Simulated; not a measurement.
# Band gap of CsPbBr3 (Pm-3m) from density functionals to GW, part 2 of 3

Aim: the gap of CsPbBr3 (Pm-3m) at several levels of theory on one structure, with the time that each takes.

Density functionals, hybrids and G0W0, plane waves, PAW. Known limits of the many-body steps: finite bands, screening cutoff and k mesh; no spin-orbit coupling in G0W0.

So far. Step 5 (PBE+SOC on the 4×4×4 mesh): Over mesh and listed points the gap is 0.308 eV, direct, at k = (0.500, 0.500, 0.500). PBE+SOC against PBE: 0.308 − 1.532 = −1.224 eV, with the same mesh, set of files (read in its fully relativistic form for the spin-orbit run) and cutoff, and both edges at the same k points.

In doubt: masses and optical values from hybrid runs of this build are listed as unsure (steps 11, 12), which bears on the screening that GW takes from such a start.

### Step 7. HSE06 on the 4×4×4 mesh

HSE06 mixes in a quarter of exact exchange at short range.

This step: DFT, HSE06, plane waves, PAW; PAW set soft_1.

Contents of input.yaml:

```yaml
crystal:
  lattice:
    - [5.87, 0.0, 0.0]
    - [0.0, 5.87, 0.0]
    - [0.0, 0.0, 5.87]
  atoms:
    - { symbol: Cs, position: [0.0, 0.0, 0.0] }
    - { symbol: Pb, position: [0.5, 0.5, 0.5] }
    - { symbol: Br, position: [0.0, 0.5, 0.5] }
    - { symbol: Br, position: [0.5, 0.0, 0.5] }
    - { symbol: Br, position: [0.5, 0.5, 0.0] }
kpoints:
  mp_grid: { grid: [4, 4, 4] }
  band_path:
    path: [[0.0, 0.0, 0.0], [0.0, 0.5, 0.0], [0.5, 0.5, 0.0], [0.5, 0.5, 0.5]]
    npoints: 1
hamiltonian:
  xc: hse06
  pseudopotentials: { kind: paw, paw: { folder: soft_1 } }
scf:
  occupations: { method: fixed }
  n_extra_bands: 5
output:
  eigenvalues: true
```

Started as:

```console
$ dft run input.yaml --threads 2 --pin off --max-ram 73728MiB --backend cuda --events-out ev --progress --plain --runs-dir out --devices 1 --max-vram 13GiB
```

Numbers of over 12 decimals in the logs are rounded to 6 here.

What it wrote:

```text
[...]
GPUs: using 1 of 1 available (devices: 1).
[...]
davidson cushion auto → on  (no smearing: the cushion is to keep the highest requested band from converging to the state above it; pin scf.eigensolver.cushion to override)
[...]
GPU FFT provider: cuFFT
GPU libraries: cuBLAS 13.8.2, cuFFT 12.4.0, cuSOLVER 12.3.4
Crystal: 5 atoms, lattice volume = 202.262 Å³
Basis set: ecut = 420 eV, 3911 PW (Γ)
[...]
E sigma→0 (E₀):  -25950.033843 eV
Fermi energy:    3.513682 eV
[...]
--- Band table (eV; the first three rows and the last of 10) ---
  k-point 0: bands = [... 18 lower, 0.8274, 0.9777, 0.9777, 0.9777, 7.1665, 8.2634, 8.2634, 9.0559, ... 1 higher]
  k-point 1: bands = [... 18 lower, 0.7636, 0.9108, 0.9108, 1.0737, 7.7506, 8.5516, 8.6897, 8.7293, ... 1 higher]
  k-point 2: bands = [... 18 lower, 0.7022, 0.8564, 0.8564, 1.8274, 6.7213, 8.6570, 9.2413, 9.3404, ... 1 higher]
  k-point 9: bands = [... 18 lower, 1.3573, 1.3573, 1.3573, 3.5137, 5.6285, 5.6285, 5.6285, 8.6941, ... 1 higher]
[key lines of the parts left out:]
Free energy (F): -25950.033843 eV
```

Wall time 20 s (1 × NVIDIA H100 80GB HBM3 (shared by 6 runs) with 2 threads of AMD EPYC 7R13 (Zen 3), shared host); peak memory 1.3 GiB; 26 s of CPU time.

This step gave:

```
gap                     : 2.115 eV
valence top at          : R
conduction bottom at    : R
least direct gap        : 2.115 eV
exact-exchange fraction : 0.25
```

Over mesh and listed points the gap is 2.115 eV, direct, at k = (0.500, 0.500, 0.500). HSE06 against PBE: 2.115 − 1.532 = +0.583 eV, with the same mesh, files and cutoff, and both edges at the same k points.

### Step 8. PBE0 on the 4×4×4 mesh

PBE0 mixes in a quarter of exact exchange at all distances.

This step: DFT, PBE0, plane waves, PAW; PAW set soft_1.

input.yaml, as its differences from that of step 7:

```diff
@@ -17,3 +17,3 @@
 hamiltonian:
-  xc: hse06
+  xc: pbe0
   pseudopotentials: { kind: paw, paw: { folder: soft_1 } }
```

What it wrote:

```text
[...]
GPUs: using 1 of 1 available (devices: 1).
[...]
GPU FFT provider: cuFFT
GPU libraries: cuBLAS 13.8.2, cuFFT 12.4.0, cuSOLVER 12.3.4
Crystal: 5 atoms, lattice volume = 202.262 Å³
Basis set: ecut = 420 eV, 3911 PW (Γ)
Bands: 27, of which v1, the nominal top of the filled ones, is band 22 counted from 1 (21 counted from 0)
Symmetry: 48 space group operations
[...]
k-points: 10 of 64
[...]
E sigma→0 (E₀):  -25945.732912 eV
Fermi energy:    3.202733 eV
[...]
--- Band table (eV; the first three rows and the last of 10) ---
  k-point 0: bands = [... 18 lower, 0.4353, 0.5893, 0.5893, 0.5893, 7.5009, 8.6141, 8.6141, 9.4088, ... 1 higher]
  k-point 1: bands = [... 18 lower, 0.3689, 0.5204, 0.5204, 0.6946, 8.0927, 8.9077, 9.0463, 9.0860, ... 1 higher]
  k-point 2: bands = [... 18 lower, 0.3050, 0.4642, 0.4642, 1.4745, 7.0526, 9.0137, 9.5867, 9.7053, ... 1 higher]
  k-point 9: bands = [... 18 lower, 0.9767, 0.9767, 0.9767, 3.2027, 5.9391, 5.9391, 5.9391, 9.0440, ... 1 higher]
[key lines of the parts left out:]
Free energy (F): -25945.732912 eV
```

Elapsed: 16 s, on 1 × NVIDIA H100 80GB HBM3 (shared by 6 runs) with 2 threads; peak memory 1.3 GiB.

This step gave:

```yaml
gap: 2.736 eV
valence_top_at: R
conduction_bottom_at: R
least_direct_gap: 2.736 eV
exact_exchange_fraction: 0.25
```

Over mesh and listed points the gap is 2.736 eV, direct, at k = (0.500, 0.500, 0.500). PBE0 against HSE06: 2.736 − 2.115 = +0.621 eV, with the same mesh, files and cutoff, and both edges at the same k points.

### Step 9. DDH-PBE0 on the 4×4×4 mesh

The input asks for a share of exact exchange of one over the crystal's ε∞, which the program works out first.

This step: DFT, dielectric-dependent PBE0 (fraction 1/eps_inf of PBE), plane waves, PAW; PAW set soft_1.

input.yaml, as its differences from that of step 8:

```diff
@@ -11,2 +11,3 @@
     - { symbol: Br, position: [0.5, 0.5, 0.0] }
+  host: atoms
 kpoints:
@@ -17,3 +18,6 @@
 hamiltonian:
-  xc: pbe0
+  xc:
+    exchange: pbe
+    correlation: pbe
+    exx: { coeff: inverse_dielectric }
   pseudopotentials: { kind: paw, paw: { folder: soft_1 } }
@@ -24 +28,5 @@
   eigenvalues: true
+  write_density: true
+  write_potential: true
+  elf: true
+  volumetric_format: npy
```

What it wrote:

```text
[...]
the fraction of exact exchange is that of a crystal of Cs1Pb1Br3
GPUs: using 1 of 1 available (devices: 1).
[...]
a weight of exact exchange comes from the crystal, and the text's number only plans the run
Solving k-mesh 2×2×2 for the fraction of exact exchange
[...]
E sigma→0 (E₀):  -25944.160955 eV
Fermi energy:    3.312724 eV
[...]
--- Band table (eV; the first three rows and the last of 10) ---
  k-point 0: bands = [... 18 lower, 0.6362, 0.7850, 0.7850, 0.7850, 7.4025, 8.5130, 8.5130, 9.3017, ... 1 higher]
  k-point 1: bands = [... 18 lower, 0.5697, 0.7174, 0.7174, 0.8777, 7.9910, 8.7943, 8.9387, 8.9809, ... 1 higher]
  k-point 2: bands = [... 18 lower, 0.5059, 0.6623, 0.6623, 1.6289, 6.9566, 8.9055, 9.4850, 9.5940, ... 1 higher]
  k-point 9: bands = [... 18 lower, 1.1699, 1.1699, 1.1699, 3.3127, 5.8537, 5.8537, 5.8537, 8.9384, ... 1 higher]
[key lines of the parts left out:]
Free energy (F): -25944.160955 eV
```

Run time: 4.5 min. Hardware: 1 × NVIDIA H100 80GB HBM3 (shared by 6 runs) with 2 threads; peak memory 7.1 GiB.

Numbers from this step:

| Quantity | Value |
| --- | --- |
| gap | 2.541 eV |
| valence top at | R |
| conduction bottom at | R |
| least direct gap | 2.541 eV |
| exact-exchange fraction | 0.2109 |

Over mesh and listed points the gap is 2.541 eV, direct, at k = (0.500, 0.500, 0.500). DDH-PBE0 against PBE0: 2.541 − 2.736 = −0.195 eV, with the same mesh, files and cutoff, and both edges at the same k points.

### Step 10. G0W0@PBE, 4×4×4 mesh, 1018 empty bands, screening to 170 eV, PAW set soft_1 files

G0W0 replaces the xc potential by a self-energy built once from the orbitals of the start. Levels are corrected in the window of bands that the input names, at points of the mesh.

This step: G0W0 on PBE, plane waves, PAW; PAW set soft_1.

Contents of input.yaml:

```yaml
crystal:
  lattice:
    - [5.87, 0.0, 0.0]
    - [0.0, 5.87, 0.0]
    - [0.0, 0.0, 5.87]
  atoms:
    - { symbol: Cs, position: [0.0, 0.0, 0.0] }
    - { symbol: Pb, position: [0.5, 0.5, 0.5] }
    - { symbol: Br, position: [0.0, 0.5, 0.5] }
    - { symbol: Br, position: [0.5, 0.0, 0.5] }
    - { symbol: Br, position: [0.5, 0.5, 0.0] }
kpoints:
  mp_grid: { grid: [4, 4, 4] }
hamiltonian:
  xc: pbe
  pseudopotentials: { kind: paw, paw: { folder: soft_1 } }
scf:
  occupations: { method: fixed }
gw:
  n_empty_bands: 1018
  ecut_chi: 170.0
  qp_bands: [v2, c2]
  qp_kpoints: band_edges
  screening: { model: contour_deformation }
```

What it wrote:

```text
GPUs: using 1 of 1 available (devices: 1).
[...]
GPU FFT provider: cuFFT
GPU libraries: cuBLAS 13.8.2, cuFFT 12.4.0, cuSOLVER 12.3.4
Crystal: 5 atoms, lattice volume = 202.262 Å³
Basis set: ecut = 420 eV, 3911 PW (Γ)
Bands: 27, of which v1, the nominal top of the filled ones, is band 22 counted from 1 (21 counted from 0)
Symmetry: 48 space group operations
[...]
k-points: 10 of 64
[...]
8    23      5.7008    -8.6212    -3.3632   -12.2346  0.7869     5.9522     5.9510  root
     8    24      5.7008    -8.6212    -3.3632   -12.2346  0.7869     5.9522     5.9510  root
     9    21      2.1938   -19.5708     2.5211   -15.7737  0.7417     0.8515     0.9178  root
     9    22      3.8865   -19.1972     0.5510   -17.7611  0.7719     2.9829     3.0015  root
     9    23      5.4185    -8.1334    -3.3277   -11.6993  0.7909     5.6578     5.6567  root
     9    24      5.4185    -8.1334    -3.3277   -11.6993  0.7909     5.6578     5.6567  root
[key lines of the parts left out:]
SCF converged after 8 iterations
Free energy (F): -25935.787092 eV
Fermi energy:    3.886537 eV
```

Elapsed: 30 s, on 1 × NVIDIA H100 80GB HBM3 (shared by 6 runs) with 2 threads; peak memory 3.8 GiB; 43 s of CPU time.

Numbers from this step:

```
bands summed                                    : 1040
RPA ε∞ on this mesh (eigenvalues)               : 5.695, 5.695, 5.695
plane waves in the screening matrix             : 1021
G0W0 gap over the corrected points              : 2.655 eV
k of the valence top                            : -0.5, -0.5, -0.5
k of the conduction bottom                      : -0.5, -0.5, -0.5
starting gap on the mesh                        : 1.532 eV
Z at the valence top                            : 0.7719
Z at the conduction bottom                      : 0.7909
least direct G0W0 gap over the corrected points : 2.655 eV
```

Over 3 of 10 irreducible mesh points the G0W0 gap is 2.655 eV, direct, at k = (-0.500, -0.500, -0.500). The PBE gap of this run on the mesh is 1.532 eV. The two states that bound the G0W0 gap lie that far apart at the start, so the correction of the gap is 2.655 − 1.532 = +1.123 eV.

### Step 11. G0W0@HSE06, 4×4×4 mesh, 1018 empty bands, screening to 170 eV, PAW set soft_1 files

This step: G0W0 on HSE06, plane waves, PAW; PAW set soft_1.

input.yaml, as its differences from that of step 10:

```diff
@@ -14,3 +14,3 @@
 hamiltonian:
-  xc: pbe
+  xc: hse06
   pseudopotentials: { kind: paw, paw: { folder: soft_1 } }
```

What it wrote:

```text
GPUs: using 1 of 1 available (devices: 1).
[...]
GPU FFT provider: cuFFT
GPU libraries: cuBLAS 13.8.2, cuFFT 12.4.0, cuSOLVER 12.3.4
Crystal: 5 atoms, lattice volume = 202.262 Å³
Basis set: ecut = 420 eV, 3911 PW (Γ)
Bands: 27, of which v1, the nominal top of the filled ones, is band 22 counted from 1 (21 counted from 0)
Symmetry: 48 space group operations
[...]
k-points: 10 of 64
[...]
8    23      5.9179    -8.3234    -3.2559   -11.8028  0.8148     6.1420     6.1413  root
     8    24      5.9179    -8.3234    -3.2559   -11.8028  0.8148     6.1420     6.1413  root
     9    21      1.3573   -19.5733     2.1142   -16.6323  0.7760     0.5164     0.5305  root
     9    22      3.5137   -19.2065     0.3766   -18.1316  0.8028     2.8086     2.8154  root
     9    23      5.6285    -7.9015    -3.2171   -11.3314  0.8179     5.8418     5.8412  root
     9    24      5.6285    -7.9015    -3.2171   -11.3314  0.8179     5.8418     5.8412  root
[key lines of the parts left out:]
Free energy (F): -25950.033843 eV
Fermi energy:    3.513682 eV
```

The job ended after 2 min (1 × NVIDIA H100 80GB HBM3 (shared by 6 runs) with 2 threads; peak memory 4.1 GiB).

This step gave:

- bands summed: 1040
- RPA ε∞ on this mesh (eigenvalues): 4.280, 4.280, 4.280
- plane waves in the screening matrix: 1021
- G0W0 gap over the corrected points: 3.026 eV
- k of the valence top: -0.5, -0.5, -0.5
- k of the conduction bottom: -0.5, -0.5, -0.5
- starting gap on the mesh: 2.115 eV
- Z at the valence top: 0.8028
- Z at the conduction bottom: 0.8179
- least direct G0W0 gap over the corrected points: 3.026 eV

Over 3 of 10 irreducible mesh points the G0W0 gap is 3.026 eV, direct, at k = (-0.500, -0.500, -0.500). The HSE06 gap of this run on the mesh is 2.115 eV. The two states that bound the G0W0 gap lie that far apart at the start, so the correction of the gap is 3.026 − 2.115 = +0.911 eV. G0W0@HSE06 against G0W0@PBE with 1040 bands: 3.026 − 2.655 = +0.371 eV, with the same mesh, files and cutoffs, and both edges at the same k points.

### Step 12. G0W0@PBE0, 4×4×4 mesh, 1018 empty bands, screening to 170 eV, PAW set soft_1 files

This step: G0W0 on PBE0, plane waves, PAW; PAW set soft_1.

input.yaml, as its differences from that of step 11:

```diff
@@ -14,3 +14,3 @@
 hamiltonian:
-  xc: hse06
+  xc: pbe0
   pseudopotentials: { kind: paw, paw: { folder: soft_1 } }
```

What it wrote:

```text
GPUs: using 1 of 1 available (devices: 1).
[...]
GPU FFT provider: cuFFT
GPU libraries: cuBLAS 13.8.2, cuFFT 12.4.0, cuSOLVER 12.3.4
Crystal: 5 atoms, lattice volume = 202.262 Å³
Basis set: ecut = 420 eV, 3911 PW (Γ)
Bands: 27, of which v1, the nominal top of the filled ones, is band 22 counted from 1 (21 counted from 0)
Symmetry: 48 space group operations
[...]
k-points: 10 of 64
[...]
8    23      6.2343    -8.2997    -3.1551   -11.4637  0.8301     6.2433     6.2433  root
     8    24      6.2343    -8.2997    -3.1551   -11.4637  0.8301     6.2433     6.2433  root
     9    21      0.9767   -19.5703     1.9498   -17.0074  0.7940     0.3580     0.3636  root
     9    22      3.2027   -19.2122     0.2912   -18.4241  0.8186     2.7034     2.7058  root
     9    23      5.9391    -7.8844    -3.1178   -11.0040  0.8329     5.9410     5.9410  root
     9    24      5.9391    -7.8844    -3.1178   -11.0040  0.8329     5.9410     5.9410  root
[key lines of the parts left out:]
Free energy (F): -25945.732912 eV
Fermi energy:    3.202733 eV
```

It took 1.9 min on 1 × NVIDIA H100 80GB HBM3 (shared by 6 runs) with 2 threads; peak memory 3.9 GiB; 2.2 min of CPU time.

This step gave:

- bands summed: 1040
- RPA ε∞ on this mesh (eigenvalues): 3.761, 3.761, 3.761
- plane waves in the screening matrix: 1021
- G0W0 gap over the corrected points: 3.235 eV
- k of the valence top: -0.5, -0.5, -0.5
- k of the conduction bottom: -0.5, -0.5, -0.5
- starting gap on the mesh: 2.736 eV
- Z at the valence top: 0.8186
- Z at the conduction bottom: 0.8329
- least direct G0W0 gap over the corrected points: 3.235 eV

Over 3 of 10 irreducible mesh points the G0W0 gap is 3.235 eV, direct, at k = (-0.500, -0.500, -0.500). The PBE0 gap of this run on the mesh is 2.736 eV. The two states that bound the G0W0 gap lie that far apart at the start, so the correction of the gap is 3.235 − 2.736 = +0.499 eV. G0W0@PBE0 against G0W0@HSE06 with 1040 bands: 3.235 − 3.026 = +0.209 eV, with the same mesh, files and cutoffs, and both edges at the same k points. The program's warnings for this run: coarse exchange mesh.

[end of part 2 of 3]

[Paths, hosts, dates, memory and timing lines, banners, echoed tables and standing remarks are left out of the program output.]

[Logs are printed without paths, hosts, clocks, repeated set-up lines and the standing remarks that a program may print on its own settings, such as how far it seeks lower states.]

[Runs of the session that timed out or met a known fault of the program may be left out.]

[Cells called generated may have been cut or substituted from an entry of the Crystallography Open Database or the Materials Project.]

[Hosts, paths, dates, database ids (printed as entryN), source tags and the programs' standing remarks are cut or masked in the printed files.]

[Where an RPA ε∞ is given, it is that of the G0W0 mesh and is not shown converged in it. Names of k-points follow the symmetry that the program found, which can be lower than the space group named. Band edges on a path are those of the sampled points; other points can move an edge, and change direct to indirect where valleys lie close.]

[Hybrid gaps are those of their k-mesh and are not shown converged in it.]
